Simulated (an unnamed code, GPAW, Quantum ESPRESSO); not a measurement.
# Monolayer SrPb2N2: surface electronic structure

Aim: the bands that angle-resolved photoemission would see on monolayer SrPb2N2, and the vacuum level. Spin–orbit coupling is left out of the bands unless a step names it.

Program: unnamed code, Quantum ESPRESSO 7.5 and GPAW 26.7.0. Level of theory: DFT, LDA, plane-wave PAW, default files, scalar-relativistic, in the first sound run; inputs show where later runs differ. Results are calculated unless marked as measured.

## (1) Starting point

Symmetry: P-3m1, No. 164, trigonal system. The conventional cell has a = 3.582 Å, b = 3.582 Å, c = 9.485 Å, α = 90.00°, β = 90.00°, γ = 120.00°. Nearest to Pb lie 3 N at 2.43 Å. Sr has 6 N at 2.64 Å nearest. Nearest to N lie 3 Pb at 2.43 Å and 3 Sr at 2.64 Å. Farther neighbours and most contacts between anions are not listed.

Coordinates:

```
Pb Sr N
1.0
     3.58243    0.00000    0.00000
    -1.79121    3.10247    0.00000
     0.00000    0.00000    9.48496
Pb Sr N
2 1 2
Direct
  0.33333 0.66667 0.80614
  0.66667 0.33333 0.19386
  0.00000 0.00000 0.50000
  0.33333 0.66667 0.32767
  0.66667 0.33333 0.67233
```

## (2) The crystal that the slab is cut from

The crystal itself, as given and without relaxation, is the reference for what the surface changes.

Input file input.yaml:

```yaml
crystal:
  lattice:
    - [3.5824279516, 0.0, 0.0]
    - [-1.7912139758, 3.1024736133, 0.0]
    - [0.0, 0.0, 9.4849625017]
  atoms:
    - { symbol: Pb, position: [0.3333333333, 0.6666666667, 0.80613513] }
    - { symbol: Pb, position: [0.6666666667, 0.3333333333, 0.19386487] }
    - { symbol: Sr, position: [0.0, 0.0, 0.5] }
    - { symbol: "N", position: [0.3333333333, 0.6666666667, 0.32767127] }
    - { symbol: "N", position: [0.6666666667, 0.3333333333, 0.67232873] }
kpoints:
  mp_grid: { grid: [12, 12, 4] }
scf:
  occupations: { method: fermi_dirac, width: 0.02 }
  n_extra_bands: 12
hamiltonian:
  xc: lda
  pseudopotentials: { kind: paw }
output:
  forces: true
  stress: true
  efg: { contact_densities: true }
  dos:
    projected: true
    de: 0.05
    e_range: [-30, 12]
    nscf_kmesh: { grid: [12, 12, 4] }
```

Started as:

```console
> dft run input.yaml --threads 4 --pin off --max-ram 12288MiB --backend cpu --events-out ev --progress --plain --runs-dir out
```

Numbers of over 12 decimals in the logs are rounded to 6 here.

The program printed:

```text
scf.n_extra_bands = 12 over 24 filled bands (N_el = 48.0): the run solves 36 bands
Sr, Pb: output.efg is read without spin–orbit coupling, which moves field gradients at and beside such atoms by some per cent and up to a factor of two; PAW files take it under magnetization.noncollinear and magnetization.spin_orbit
Engine: dft, x86_64-unknown-linux-gnu
Pseudopotentials: kind: paw
Pseudopotential: Pb, paw, valence charge 14, recommended cutoff 420 eV (normal), Pb.paw
Pseudopotential: Sr, paw, valence charge 10, recommended cutoff 420 eV (normal), Sr.paw
Pseudopotential: N, paw, valence charge 5, recommended cutoff 420 eV (normal), N.paw
Functional definition: SPW92
  exchange = slater_x
  correlation = pw_c
Crystal: 5 atoms, lattice volume = 105.420 Å³
Basis set: ecut = 420 eV, 2017 PW (Γ)
Bands: 36, of which v1, the nominal top of the filled ones, is band 24 counted from 1 (23 counted from 0)
Symmetry: 12 space group operations
Space group: P-3m1 (ITA 164), of the structure as read, at distance tolerance 4.7e-5 Å
k-points: 69 of 576
Non-local potential: Pb, projectors of the file, l = 0: 2, l = 1: 2, l = 2: 2, l = 3: 2
Non-local potential: Sr, projectors of the file, l = 0: 3, l = 1: 2, l = 2: 2
Non-local potential: N, projectors of the file, l = 0: 2, l = 1: 2, l = 2: 1
PAW form: soft (Blöchl's): semilocal exchange-correlation on the pseudo side does not see the compensation charge
PAW frozen core: Pb, regenerated for the run's functional, and the local potential with it (the file was generated under x = pbe(κ = 0.804, μ = 0.219515), c = pbe(β = 0.066725))
PAW frozen core: Sr, regenerated for the run's functional, and the local potential with it (the file was generated under x = pbe(κ = 0.804, μ = 0.219515), c = pbe(β = 0.066725))
PAW frozen core: N, regenerated for the run's functional, and the local potential with it (the file was generated under x = pbe(κ = 0.804, μ = 0.219515), c = pbe(β = 0.066725))
PAW one-centre angular grid: Pb, 590 points (default); XC on 64 Gauss nodes
PAW one-centre angular grid: Sr, 110 points (default); XC on 64 Gauss nodes
PAW one-centre angular grid: N, 110 points (default); XC on 64 Gauss nodes
Initial density: superposition of atomic densities (neutral atoms: chi_scale 0, normalization atom), corrected by the library's trained network
Initial wavefunctions: pseudopotential atomic-orbital guess
Functional: x = slater, c = lda
SCF iter   1: F=—  HF=-27397.790731 eV  |F-HF|=—  |Δ(HF+E_count)|=         —  Δρ=1.16e-2  dr2=1.84e-1  ethr=1.77e-3  ⟨swp⟩=8.4  Hψ=14828  notcnv=0  defer=57
preconditioner: auto → Resta (q_TF=auto, 2.393 Å⁻¹)  ε∞=3.1  [insulator: Δε(μ)=0.201 eV  Ē_g=16.860 eV  σ=0.020 eV  W_gap=0.99  n_scr=24 (ndim 8)  ℏωp=24.5 eV  f_vac=0.015  D(μ)=0.00/eV (n_scr^D=0)  ε∞_Penn≈3.1]
SCF iter   2: F=—  HF=-27397.752980 eV  |F-HF|=—  |Δ(HF+E_count)|=   3.78e-2  Δρ=5.80e-3  dr2=6.41e-2  ethr=3.83e-4  ⟨swp⟩=2.2  Hψ=4017  notcnv=0  defer=336
SCF iter   3: F=—  HF=-27397.745060 eV  |F-HF|=—  |Δ(HF+E_count)|=   7.92e-3  Δρ=2.44e-3  dr2=7.61e-3  ethr=1.34e-4  ⟨swp⟩=2.0  Hψ=2957  notcnv=0  defer=336
SCF iter   4: F=—  HF=-27397.743807 eV  |F-HF|=—  |Δ(HF+E_count)|=   1.25e-3  Δρ=9.92e-4  dr2=9.49e-4  ethr=1.58e-5  ⟨swp⟩=1.5  Hψ=2312  notcnv=0  defer=336
SCF iter   5: F=—  HF=-27397.743605 eV  |F-HF|=—  |Δ(HF+E_count)|=   2.01e-4  Δρ=2.08e-4  dr2=5.31e-5  ethr=1.98e-6  ⟨swp⟩=1.6  Hψ=2266  notcnv=0  defer=336
SCF iter   6: F=—  HF=-27397.743597 eV  |F-HF|=—  |Δ(HF+E_count)|=   7.93e-6  Δρ=3.25e-5  dr2=9.55e-7  ethr=1.11e-7  ⟨swp⟩=2.1  Hψ=2834  notcnv=0  defer=336
SCF iter   7: F=-27397.743598 eV  HF=-27397.743598 eV  |F-HF|=2.42e-8  |Δ(HF+E_count)|=   3.16e-7  Δρ=8.01e-6  dr2=8.11e-8  ethr=2.08e-10  ⟨swp⟩=13.1  Hψ=15948  notcnv=0
SCF 1 converged in 7 iterations: F = -27397.743598 eV  dr2 = 8.11e-8
  greatest PAW one-centre occupation: 0.987 electrons in one spin orbital (limit 2), on the Sr atom at site 2 (counted from 0), in its partial waves of l = 0
NSCF: frozen V_eff on 69 k-points
SCF converged after 7 iterations
Free energy (F): -27397.743598 eV
Harris-Foulkes:  -27397.743598 eV  (|F-HF|=2.42e-8)
Internal energy: -27397.743597 eV  (E = F + TS)
E sigma→0 (E₀):  -27397.743597 eV
Entropy (-TS):   -0.000000 eV (-0.000 meV/atom)
Fermi energy:    9.353089 eV
--- Per-component energies (eV) ---
  E_band       = -151.371791
  E_kinetic    = 1080.191453
  E_local      = -3336.964896  (includes V_loc(G=0)·N_el)
  E_nonlocal   = 1009.012985
  E_hartree    = 1216.747684
  E_xc         = -728.331975
  E_vxc        = -580.304062  (∫ρ·V_xc dr)
  E_paw        = -23037.965808  (= ΣΔE_a)
  E_vpaw       = -756.806012  (= ΣTr[D̂ρ^β])
  E_aug_tail   = 0.000267  (compensation charges beyond the density's cutoff)
  E_ewald      = -3600.732104
  E_core_change = 0.298796  (= ΣΔE_core)
  E_smearing   = -0.000000  (= −TS)
  E_closure    = 0.000000  (closes the sum)
  Σ components = -27397.743598   (vs F -27397.743598, Δ=0.00e0)
--- Forces (eV/Å), atoms counted from 1 ---
  atom   1  Pb    -0.00000000     0.00000000    -0.28862061
  atom   2  Pb     0.00000000    -0.00000000     0.28862061
  atom   3  Sr     0.00000000     0.00000000     0.00000000
  atom   4  N     -0.00000000     0.00000000     0.04922684
  atom   5  N     -0.00000000    -0.00000000    -0.04922684
  max |Σ_I F_I| component: 1.79e-17 eV/Å
--- Stress (GPa, compression-positive) ---
       -4.334050      -0.000000      -0.000000
       -0.000000      -4.334050      -0.000000
       -0.000000       0.000000      -4.385267
  P = ⅓ Tr σ = -4.3511 GPa (-43.511 kbar)
--- PAW observables at the nuclei: V_zz in 10²¹ V/m², potentials from the cell's mean, atoms counted from 1 ---
  atom   1  Pb V_zz =   -23.307428   η = 0.0000   by run symmetry: allowed
            electrostatic potential = -17479.678863 V   contact ρ = 16469036.960057 e/Å³
  atom   2  Pb V_zz =   -23.307428   η = 0.0000   by run symmetry: allowed
            electrostatic potential = -17479.678863 V   contact ρ = 16469036.960057 e/Å³
  atom   3  Sr V_zz =    -3.405095   η = 0.0000   by run symmetry: allowed
            electrostatic potential = -5513.605218 V   contact ρ = 399269.452785 e/Å³
  atom   4  N  V_zz =    -1.477990   η = 0.0000   by run symmetry: allowed
            electrostatic potential = -518.551965 V   contact ρ = 1394.436488 e/Å³
  atom   5  N  V_zz =    -1.477990   η = 0.0000   by run symmetry: allowed
            electrostatic potential = -518.551965 V   contact ρ = 1394.436488 e/Å³
--- Band table (eV; the first three rows and the last of 69) ---
  k-point 0: bands = [... 20 lower, 7.7674, 8.2977, 8.2977, 9.1864, 9.5190, 12.0185, 13.2279, 14.4079, ... 8 higher]
  k-point 1: bands = [... 20 lower, 7.7687, 8.2959, 8.2959, 8.6176, 10.0262, 11.8218, 13.2918, 14.4221, ... 8 higher]
  k-point 2: bands = [... 20 lower, 7.7702, 8.1519, 8.2938, 8.2938, 10.3495, 11.6019, 13.3423, 14.4363, ... 8 higher]
  k-point 68: bands = [... 20 lower, 6.7390, 6.7390, 7.8572, 7.8572, 11.0219, 11.8096, 12.1128, 12.1128, ... 8 higher]
```

Run time: 4.1 s. Hardware: 4 threads of Intel Xeon 6975P-C (Granite Rapids), shared host; peak memory 0.67 GiB.

In the SCF lines HF is the Harris–Foulkes energy and dr2 the Hartree energy of the density residual, in eV; the loop may stop once dr2 is under the threshold and the program's other checks hold. Hψ counts applications of the Hamiltonian.

This step gave:

- free energy: -27397.7436 eV
- Fermi energy: 9.353 eV
- symmetry operations: 12
- pressure: -4.351 GPa
- gap on the k-mesh: 0.3325 eV
- zero of energy: valence-band maximum
- share of occupied states in no projected shell: 0.0082 of the occupied states in the window

Maxima picked by a test of local sharpness, so broad peaks and shoulders can be missing; peaks within 0.45 eV of a curve's cut are left out. Valence peaks, by row:

| photon energy (eV) | binding energy (eV) | height (% of the maximum within 13 eV) | main shell | its share (%) |
| --- | --- | --- | --- | --- |
| 21.2 | 7.533 | 32.28 | N 2p | 66.73 |
| 21.2 | 3.083 | 62.82 | N 2p | 84.17 |
| 21.2 | 2.133 | 92.01 | N 2p | 92.04 |
| 21.2 | 1.383 | 100 | N 2p | 90.56 |
| 60 | 16.23 | 2312 | Pb 5d | 99.04 |
| 60 | 12.28 | 59.38 | Pb 5d | 52.92 |
| 60 | 7.533 | 40.1 | N 2p | 55.24 |
| 60 | 3.083 | 62.26 | N 2p | 87.3 |
| 60 | 2.133 | 95.32 | N 2p | 91.32 |
| 60 | 1.383 | 100 | N 2p | 93.09 |
| 100 | 16.23 | 1011 | Pb 5d | 96.41 |
| 100 | 12.28 | 68.65 | N 2s | 77.11 |
| 100 | 7.533 | 50.48 | N 2p | 44.24 |
| 100 | 3.083 | 62.6 | N 2p | 87.55 |
| 100 | 2.133 | 94.26 | N 2p | 93.12 |
| 100 | 1.383 | 100 | N 2p | 93.87 |
| 1487 | 16.23 | 3526 | Pb 5d | 93.97 |
| 1487 | 12.28 | 97.61 | Pb 5d | 46.58 |
| 1487 | 7.533 | 100 | Pb 6s | 73.29 |
| 1487 | 3.083 | 30.49 | Pb 6p | 58.69 |
| 1487 | 2.133 | 29.55 | Pb 6p | 44.07 |
| 1487 | 1.333 | 36.94 | Pb 6p | 42.22 |
| 8048 | 16.23 | 1433 | Pb 5d | 95.09 |
| 8048 | 12.33 | 35.83 | Pb 5d | 52.08 |
| 8048 | 7.533 | 100 | Pb 6s | 90.26 |
| 8048 | 3.083 | 23.68 | Pb 6p | 79.28 |
| 8048 | 2.133 | 19.95 | Pb 6p | 68.48 |
| 8048 | 1.333 | 31.09 | Pb 6p | 52.61 |

Recipe: projected DOS times atomic cross section and asymmetry factor (unpolarised light, 45° from the beam), occupied states only, Fermi edge at 77 K, a Lorentzian width of 0.05 eV growing by 0.03 eV per eV of binding energy, and a resolution of 0.15 eV. Curves are cut 10 eV under the photon energy, above any shell that the free atom's threshold puts out of reach, or at the lower edge of the window: 10.9 eV at 21.2 eV, 18.4 eV at 60 eV, 18.4 eV at 100 eV, 18.4 eV at 1486.7 eV and 18.4 eV at 8047.8 eV. Matrix elements of the solid and inelastic losses aren't modelled, nor non-dipole terms, which matter above 3 keV.

Share of each shell in the spectrum's area (%), by photon energy:

| shell | 21.2 eV | 60 eV | 100 eV | 1486.7 eV | 8047.8 eV |
| --- | --- | --- | --- | --- | --- |
| Pb 6s | 3.3 | 0.1 | 0.6 | 1.8 | 5.3 |
| Pb 6p | 9.0 | 0.3 | 0.6 | 1.1 | 2.8 |
| Pb 5d | 0.0 | 88.4 | 71.7 | 84.1 | 82.6 |
| Sr 4p | 0.0 | 1.2 | 4.0 | 10.5 | 8.3 |
| N 2s | 0.0 | 2.0 | 7.7 | 2.0 | 0.8 |
| N 2p | 87.6 | 7.9 | 15.3 | 0.3 | 0.0 |

Cross sections used, in Mb an electron:

| shell | 21.2 eV | 60 eV | 100 eV | 1486.7 eV | 8047.8 eV |
| --- | --- | --- | --- | --- | --- |
| Pb 6s | 0.31 | 0.020 | 0.014 | 4.9e-4 | 2.6e-5 |
| Pb 6p | 0.99 | 0.053 | 0.014 | 2.8e-4 | 1.3e-5 |
| Pb 5d | - | 2.6 | 0.35 | 0.0037 | 6.5e-5 |
| Sr 4p | - | 0.13 | 0.056 | 0.0018 | 2.3e-5 |
| N 2s | - | 0.42 | 0.23 | 5.8e-4 | 4.1e-6 |
| N 2p | 3.1 | 0.61 | 0.17 | 2.8e-5 | 3.6e-8 |

At this lattice the functional leaves a pressure of -4.4 GPa, which narrows the bands against the functional's own equilibrium.

(Continued in part 2 of 7.)

[Logs are printed without paths, hosts, clocks, repeated set-up lines and the standing remarks that a program may print on its own settings, such as how far it seeks lower states.]

[Hosts, paths, dates, database ids (printed as entryN), source tags and the programs' standing remarks are cut or masked in the printed files.]

[Maps of the electrostatic potential energy from the unnamed code leave out the sawtooth potential of an applied field or a dipole correction, so their vacuum need not be flat; work functions include it.]
